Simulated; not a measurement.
# Angle-resolved view of the (100) face of rock-salt YSe (8-atom slab), part 4 of 4

How far below the vacuum do the levels of the (100) face of rock-salt YSe (8-atom slab) lie, and where along the normal do they sit?

DFT, LDA, plane-wave PAW, default files, scalar-relativistic (the session's first sound run).

So far, work function, upper face (eV): step 3 (relaxing the atoms) 2.69; step 4 (bands by layer) 2.7.

**5. With r²SCAN**

This step: DFT, r2SCAN, plane-wave PAW, default files, scalar-relativistic.

The run is repeated with r²SCAN on the same cell, to see how much the levels hang on the functional.

Input file input.yaml:

```yaml
crystal:
  lattice:
    - [4.0326299731, 0.0, 0.0]
    - [-4.0326299731, 4.0326299731, 0.0]
    - [0.0, 0.0, 24.5545]
  atoms:
    - { symbol: Se, position: [1.0, 1.0, 0.6786218787] }
    - { symbol: "Y", position: [1.0, 0.5, 0.6666498696] }
    - { symbol: Se, position: [1.0, 0.5, 0.558064713] }
    - { symbol: "Y", position: [1.0, 1.0, 0.558064713] }
    - { symbol: Se, position: [1.0, 1.0, 0.441935287] }
    - { symbol: "Y", position: [1.0, 0.5, 0.441935287] }
    - { symbol: "Y", position: [1.0, 1.0, 0.3333501304] }
    - { symbol: Se, position: [1.0, 0.5, 0.3213781213] }
kpoints:
  mp_grid: { grid: [10, 10, 1] }
scf:
  occupations: { method: fermi_dirac, width: 0.02 }
  n_extra_bands: 12
hamiltonian:
  xc: r2scan
  pseudopotentials: { kind: paw }
output:
  forces: true
  write_potential: true
  volumetric_format: []
  eigenstates:
    kpoints:
      - [0.5, 0.0, 0.0]
      - [0.45833333, 0.0, 0.0]
      - [0.41666667, 0.0, 0.0]
      - [0.375, 0.0, 0.0]
      - [0.33333333, 0.0, 0.0]
      - [0.29166667, 0.0, 0.0]
      # [... 29 more points ...]
      - [0.05555556, 0.05555556, 0.0]
      - [0.02777778, 0.02777778, 0.0]
    e_range: [-8.0, 6.0]
    unfold:
      supercell_matrix: [[1, 0, 0], [0, 1, 0], [0, 0, 1]]
      layers:
        axis: 3
        edges: [0.168497, 0.387643, 0.43972, 0.56028, 0.618342, 0.841524]
```

Run with:

```sh
> dft run input.yaml --threads 4 --pin off --max-ram 8192MiB --backend cpu --events-out ev --progress --plain --runs-dir out
```

Numbers of over 12 decimals in the logs are rounded to 6 here.

What it wrote:

```text
[...]
Crystal: 8 atoms, lattice volume = 399.308 Å³
Basis set: ecut = 500 eV, 10249 PW (Γ), exchange–correlation on 120×180×720 points (64 copies of the dense FFT grid, shifted against one another)
Bands: 66, of which v1, the nominal top of the filled ones, is band 54 counted from 1 (53 counted from 0)
Symmetry: 16 space group operations
[...]
k-points: 21 of 100
[...]
SCF iter   1: F=—  HF=-37366.116858 eV  |F-HF|=—  |Δ(HF+E_count)|=         —  Δρ=4.09e-3  dr2=1.75e-1  dr2_τ=4.30e-2  ethr=1.77e-3  ⟨swp⟩=7.5  Hψ=5387  notcnv=0  defer=12
[...]
SCF iter   9: F=-37366.315684 eV  HF=-37366.315684 eV  |F-HF|=5.62e-9  |Δ(HF+E_count)|=   4.19e-8  Δρ=1.84e-6  dr2=3.75e-8  dr2_τ=6.05e-10  ethr=9.26e-11  ⟨swp⟩=18.2  Hψ=10207  notcnv=0
SCF 1 converged in 9 iterations: F = -37366.315684 eV  dr2 = 3.75e-8
[...]
WARN: The output density's exchange-correlation potential varies sharply where the density is thin. Do not read a vacuum level from v_tot or v_xc, or from such a field of the output density. On a cell that repeats whose density bears no net charge and no dipole along the vacuum's axis use v_es (v_loc + v_h of the components); under efield.dipole_correction with no amplitude use v_es + v_field, which holds any externa [...]
SCF converged after 9 iterations
Free energy (F): -37366.315684 eV
[...]
Internal energy: -37366.307431 eV  (E = F + TS)
E sigma→0 (E₀):  -37366.311557 eV
Entropy (-TS):   -0.008253 eV (-1.032 meV/atom)
Fermi energy:    5.015590 eV
[...]
--- Forces (eV/Å), atoms counted from 1 ---
  atom   1  Se     0.00000000     0.00000000     0.34021824
  atom   2  Y      0.00000000    -0.00000000     0.31643517
  atom   3  Se     0.00000000     0.00000000    -0.67504821
  atom   4  Y      0.00000000     0.00000000     0.23776617
  atom   5  Se     0.00000000     0.00000000     0.67504821
  atom   6  Y      0.00000000     0.00000000    -0.23776617
  atom   7  Y      0.00000000    -0.00000000    -0.31643517
  atom   8  Se     0.00000000     0.00000000    -0.34021824
  max |Σ_I F_I| component: 1.67e-16 eV/Å
--- Band table (eV; the first three rows and the last of 21) ---
  k-point 0: bands = [... 50 lower, 1.4167, 1.4167, 2.8457, 3.2935, 4.0891, 4.6582, 5.0336, 5.0336, ... 8 higher]
  k-point 1: bands = [... 50 lower, 1.1792, 1.2326, 3.2199, 3.6404, 4.3699, 4.9113, 4.9997, 5.1016, ... 8 higher]
  k-point 2: bands = [... 50 lower, 0.8048, 0.8345, 4.0053, 4.3545, 4.7916, 5.1767, 5.3034, 5.4654, ... 8 higher]
  k-point 20: bands = [... 50 lower, 0.8999, 0.8999, 3.0725, 3.0725, 4.7044, 4.7044, 6.8187, 6.8187, ... 8 higher]
```

Wall time 24 s (4 threads of INTEL XEON PLATINUM 8581C at 2.10GHz (Emerald Rapids), shared host); peak memory 2.2 GiB.

This step gave:

| Property | Result |
| --- | --- |
| free energy | -37366.3157 eV |
| energy at zero smearing | -37366.3116 eV |
| smearing term TS | 0.008253 eV |
| Fermi energy | 5.016 eV |
| work function, upper face | 2.212 eV |
| work function, lower face | 2.212 eV |

A(k,E), total over k along the path and E. Zero: Fermi level.

Ten even steps from '_' (0.10 eV⁻¹) to '@' (7.17 eV⁻¹), each cell a mean:
```
..::::**%%++######++****####==------::::****++######++****##
______==##****%%##====++::::==::::..____==##++**%%##==++++::
____..::++##++======**======--::::::..::::==##======++**====
....::------++++****==--....::----::--::::----**++**++==::..
==--::____------------______....::::....__..==----------____
____..__..--::::::::..________..__..::::..::::::::::::..____
____........::....::____________..__::..____..::....::______
..::::..____::::::..____________..::__________::::::..______
--::__________::::____________________________..::..________
______________..________________________________..__________
____________________________________________________________
______________::..____________________________..::..________
..________..==%%##::________________________..++%%##::______
====--::--++%%%%%%##::..____....::----::::::++%%%%%%**::..__
====++**##%%@@**##@@%%**++==++++++++--==++##@@%%**##@@%%**++
@@@@##****%%++----**%%##########**############++--==**%%####
@@########==::....--++##%%%%%%%%######%%##**==::....--++##%%
++****++==--::::::::==::::::::--++++==----==--::::::::==::::
..--======--::::::::--==::::--==========------::::::----==::
____..::..__________::--------==--::--====--__________::----
______________________::======..________________________--==
________________________....______________________________..
```
Columns: k along the path (Å⁻¹) from 0 to 4.40 (not evenly spaced); rows upwards: E (eV) from -7.7 to 1.52.

Peaks of A(k,E) at the labelled points: for each region the eleven nearest the zero at most, each over 6 % of that point's highest, and the highest may be left out; weight and spread sum the levels within three half widths or 0.3 eV, so near peaks share levels. Peaks of the spectral function, the first 40 of 112 rows:

```
point  weight on  E (eV)  A (1/eV)  weight near the peak  rms spread of levels (eV)
(½,0)      total   -5.94     5.109                     4                       0.23
(½,0)      total   -5.36      7.73                     6                      0.187
(½,0)      total   -5.04     6.975                     6                      0.217
(½,0)      total   -4.82     6.274                     4                      0.124
(½,0)      total   -4.12     4.735                     2                          0
(½,0)      total   -1.94     4.368                     2                          0
(½,0)      total   -0.32     4.365                     2                          0
(½,0)        top   -5.46     1.248                 1.426                      0.202
(½,0)        top   -5.02     2.515                 1.706                      0.157
(½,0)        top   -4.82     2.119                 1.575                      0.123
(½,0)        top   -4.12     1.953                 0.855                          0
(½,0)        top   -1.94      0.75                 0.336                          0
(½,0)        top   -0.32     1.301                 0.599                          0
(½,0)     middle   -5.94     2.523                   1.6                      0.215
(½,0)     middle   -5.34     2.697                 1.553                       0.12
(½,0)     middle    -4.8     1.055                 0.463                      0.108
(½,0)     middle   -4.12     0.293                 0.086                          0
(½,0)     middle   -1.94     1.424                 0.659                          0
(½,0)     middle   -0.32      0.88                   0.4                          0
    Γ      total   -4.14     6.571                     5                      0.148
    Γ      total   -3.64     8.779                     4                      0.035
    Γ      total   -2.16     2.594                     2                      0.224
    Γ      total   -1.72     2.617                     2                      0.224
    Γ      total   -0.92     2.637                     1                          0
    Γ      total   -0.34     3.215                     3                      0.177
    Γ      total    0.02     5.384                     4                      0.245
    Γ      total    0.32     3.945                     4                      0.259
    Γ      total    0.66     4.238                     5                      0.265
    Γ      total       1     7.703                     7                      0.244
    Γ      total    1.26     6.998                     6                      0.178
    Γ        top   -4.92     1.079                 0.444                          0
    Γ        top   -4.34     1.072                 0.501                       0.11
    Γ        top   -3.64     3.801                 1.842                      0.035
    Γ        top   -2.16     0.417                 0.436                      0.204
    Γ        top   -1.72     0.763                 0.436                      0.204
    Γ        top   -0.92     0.885                 0.362                          0
    Γ        top   -0.34     0.646                 0.515                      0.181
    Γ        top    0.02     1.001                 0.853                      0.263
    Γ        top    0.34     1.078                 0.792                      0.223
    Γ        top    1.02     2.256                  2.03                      0.215
```

The planar mean, electrostatic potential oscillates, so the rows of the table below give means over windows of 1 Å about each position, cut where the curve ends. Its maxima inside the range that stand out by 2 % of the span (Å: eV): 9.4: -0.785, 12.3: -0.306, 15.1: -0.785. Its minima: 8.2: -14.0, 10.9: -14.3, 13.6: -14.3, 16.4: -14.0.

From the Fermi level. Planar mean, electrostatic potential against z; means over each step:

```
z (Å)  planar mean, electrostatic potential (eV)
    0                                       2.21
    1                                       2.21
    2                                       2.21
    3                                       2.21
    4                                       2.21
    5                                       2.18
    6                                       1.81
    7                                      -2.61
    8                                      -12.5
    9                                      -4.70
   10                                      -5.42
   11                                      -12.7
   12                                      -2.36
   13                                      -7.16
   14                                      -11.8
   15                                      -1.96
   16                                      -9.98
   17                                      -8.96
   18                                      0.530
   19                                       2.08
   20                                       2.20
   21                                       2.21
   22                                       2.21
   23                                       2.21
   24                                       2.21
```

Levels are drawn here with a half width of 0.15 eV, so heights of A(k,E) don't compare between steps with other widths.

Side by side:

```
                      quantity  this run  base run  difference
work function, upper face (eV)    2.2116       2.7      -0.488
work function, lower face (eV)    2.2116       2.7      -0.488
```

One result that differs is the work function, upper face, 2.21 eV against 2.7 eV.

**6. Constant-energy maps**

This step: DFT, LDA, plane-wave PAW, default files, scalar-relativistic.

Analysers record intensity over the zone at fixed energy, so the same weights are taken on a square grid of wave vectors.

input.yaml, the sections that differ from step 5:

```yaml
hamiltonian:
  xc: lda
  pseudopotentials: { kind: paw }
output:
  forces: true
  write_potential: true
  volumetric_format: []
  eigenstates:
    kpoints:
      - [0.1232835, 0.0, 0.0]
      - [0.2109551, -0.0876717, 0.0]
      - [0.2986268, -0.1753433, 0.0]
      - [0.3862984, -0.263015, 0.0]
      - [0.4739701, -0.3506866, 0.0]
      - [-0.4383583, -0.4383583, 0.0]
      # [... 67 more points ...]
      - [0.0, -0.0876717, 0.0]
      - [0.0, 0.0, 0.0]
    e_range: [-3.0, 1.5]
    unfold:
      supercell_matrix: [[1, 0, 0], [0, 1, 0], [0, 0, 1]]
      layers:
        axis: 3
        edges: [0.168497, 0.387643, 0.43972, 0.56028, 0.618342, 0.841524]
# crystal, kpoints, scf: as in step 5
```

What it wrote:

```text
[...]
Crystal: 8 atoms, lattice volume = 399.308 Å³
Basis set: ecut = 420 eV, 7819 PW (Γ)
Bands: 66, of which v1, the nominal top of the filled ones, is band 54 counted from 1 (53 counted from 0)
Symmetry: 16 space group operations
[...]
k-points: 21 of 100
[...]
SCF iter   1: F=—  HF=-36529.114645 eV  |F-HF|=—  |Δ(HF+E_count)|=         —  Δρ=3.80e-3  dr2=1.29e-1  ethr=1.77e-3  ⟨swp⟩=7.6  Hψ=5388  notcnv=0  defer=8
[...]
SCF iter   7: F=-36529.102778 eV  HF=-36529.102778 eV  |F-HF|=4.76e-8  |Δ(HF+E_count)|=   1.60e-7  Δρ=4.32e-6  dr2=8.94e-8  ethr=9.26e-11  ⟨swp⟩=17.4  Hψ=11050  notcnv=0
SCF 1 converged in 7 iterations: F = -36529.102778 eV  dr2 = 8.94e-8
[...]
SCF converged after 7 iterations
Free energy (F): -36529.102778 eV
[...]
Internal energy: -36529.094217 eV  (E = F + TS)
E sigma→0 (E₀):  -36529.098498 eV
Entropy (-TS):   -0.008561 eV (-1.070 meV/atom)
Fermi energy:    4.510594 eV
[...]
--- Forces (eV/Å), atoms counted from 1 ---
  atom   1  Se     0.00000000     0.00000000     0.01575068
  atom   2  Y      0.00000000     0.00000000     0.02904004
  atom   3  Se     0.00000000     0.00000000    -0.58399875
  atom   4  Y      0.00000000     0.00000000     0.19854539
  atom   5  Se     0.00000000     0.00000000     0.58399875
  atom   6  Y      0.00000000     0.00000000    -0.19854539
  atom   7  Y      0.00000000     0.00000000    -0.02904004
  atom   8  Se     0.00000000     0.00000000    -0.01575068
  max |Σ_I F_I| component: 6.94e-18 eV/Å
--- Band table (eV; the first three rows and the last of 21) ---
  k-point 0: bands = [... 50 lower, 1.4181, 1.4181, 2.3909, 2.8251, 3.5745, 4.1233, 4.5210, 4.5210, ... 8 higher]
  k-point 1: bands = [... 50 lower, 1.1704, 1.2242, 2.7751, 3.1778, 3.8549, 4.3658, 4.4831, 4.5861, ... 8 higher]
  k-point 2: bands = [... 50 lower, 0.7860, 0.8151, 3.5282, 3.8590, 4.2662, 4.6362, 4.7791, 4.8768, ... 8 higher]
  k-point 20: bands = [... 50 lower, 0.8985, 0.8985, 2.6425, 2.6425, 4.2368, 4.2368, 6.2246, 6.2246, ... 8 higher]
```

Wall time 19 s (4 threads); peak memory 1.5 GiB.

This step gave:

* free energy: -36529.1028 eV
* energy at zero smearing: -36529.0985 eV
* smearing term TS: 0.008561 eV
* Fermi energy: 4.511 eV
* work function, upper face: 2.7 eV
* work function, lower face: 2.7 eV

A(k, E = -0.30 eV), top over kx and ky. Zero: Fermi level; centre [0, 0, 0]; axes [1, 0, 0], [0, 1, 0].

Ten even steps from '0' (0.02 eV⁻¹) to '9' (2.61 eV⁻¹):
```
110001003202300100011
100002000626000200001
000000400101004000000
000021050000050120000
000297101000101792000
120174000000000471021
004010000404000010400
000500000111000005000
300010002161200010003
261000411111114000162
020000016111610000020
261000411111114000162
300010002161200010003
000500000111000005000
004010000404000010400
120174000000000471021
000297101000101792000
000021050000050120000
000000400101004000000
100002000626000200001
110001003202300100011
```
Columns: kx (Å⁻¹) from -1.37 to 1.37; rows upwards: ky (Å⁻¹) from -1.37 to 1.37.

A(k, E = -0.80 eV), top over kx and ky. Zero: Fermi level; centre [0, 0, 0]; axes [1, 0, 0], [0, 1, 0].

Ten even steps from '0' (0.01 eV⁻¹) to '9' (1.41 eV⁻¹):
```
300000001202100000003
020017006020600710020
000004003000300400000
000000203000302000000
010000080000080000010
074000000000000000470
000200107000701002000
000080004000400080000
163300741191147003361
200000001040100000002
020000009424900000020
200000001040100000002
163300741191147003361
000080004000400080000
000200107000701002000
074000000000000000470
010000080000080000010
000000203000302000000
000004003000300400000
020017006020600710020
300000001202100000003
```
Columns: kx (Å⁻¹) from -1.37 to 1.37; rows upwards: ky (Å⁻¹) from -1.37 to 1.37.

Levels are drawn here with a half width of 0.05 eV, so heights of A(k,E) don't compare between steps with other widths.

In the map at -0.30 eV the intensity peaks 1.16 Å⁻¹ from the map's centre (the map runs past the first zone), and 14 % of the points pass 30 % of that peak; the grid step of 0.14 Å⁻¹ is coarse against sharp contours.

**7. Outcome**

```json
{"work function": "2.70 eV", "states held at the top": "0.86 eV at Γ (41 % on each face)", "Y 4d centre of the filled part above −10 eV, from the plotted curve, layer 1": "-3.01 eV", "Y 4d centre of the filled part above −10 eV, from the plotted curve, layer 3": "-3.05 eV"}
```

**Reading.** The Fermi level of the (100) face of rock-salt YSe (8-atom slab) lies 2.70 eV below the vacuum. 1 level of weight over 0.3 between −3.0 and 1.3 eV at the labelled points keeps to the outer layers (over 36 % in the top region, under 6 % in the middle), as surface states do (in so thin a slab a quantum-well level with a node in the middle can look the same); it lies at 0.86 eV (Γ), an empty state that only inverse or two-photon photoemission would see. At 21.2 eV the valence spectrum has its highest listed peaks within 10.8 eV at 0.3 eV (Y 4d) and 4.5 eV (Se 4p). At 1486.7 eV the valence spectrum has its highest listed peak within 13 eV at 4.5 eV (Se 4p), and the deeper Y 4p line at 23.6 eV is higher still (without the spin–orbit splitting that a measurement shows). The shell named is the one with most of the intensity, cross sections included, not always the one with most states there. In the main run, from 1486.7 eV towards hard X-rays the Se 4s share grows by 8 points, as its cross section falls more slowly with photon energy than those of the shells it gains on. With r²SCAN, the work function moves from 2.70 to 2.21 eV. Small or evenly spaced maxima in the DOS and spectra can be ripples of the k-mesh or the slab's few quantum-well levels. The slab's own atoms span 8.8 Å, so bulk bands appear as a few quantum-well levels, and states of the two faces can mix.

[Logs are printed without paths, hosts, clocks, repeated set-up lines and the standing remarks that a program may print on its own settings, such as how far it seeks lower states.]

[Hosts, paths, dates, database ids (printed as entryN), source tags and the programs' standing remarks are cut or masked in the printed files.]

[Maps of the electrostatic potential energy from the program leave out the sawtooth potential of an applied field or a dipole correction, so their vacuum need not be flat; work functions include it.]
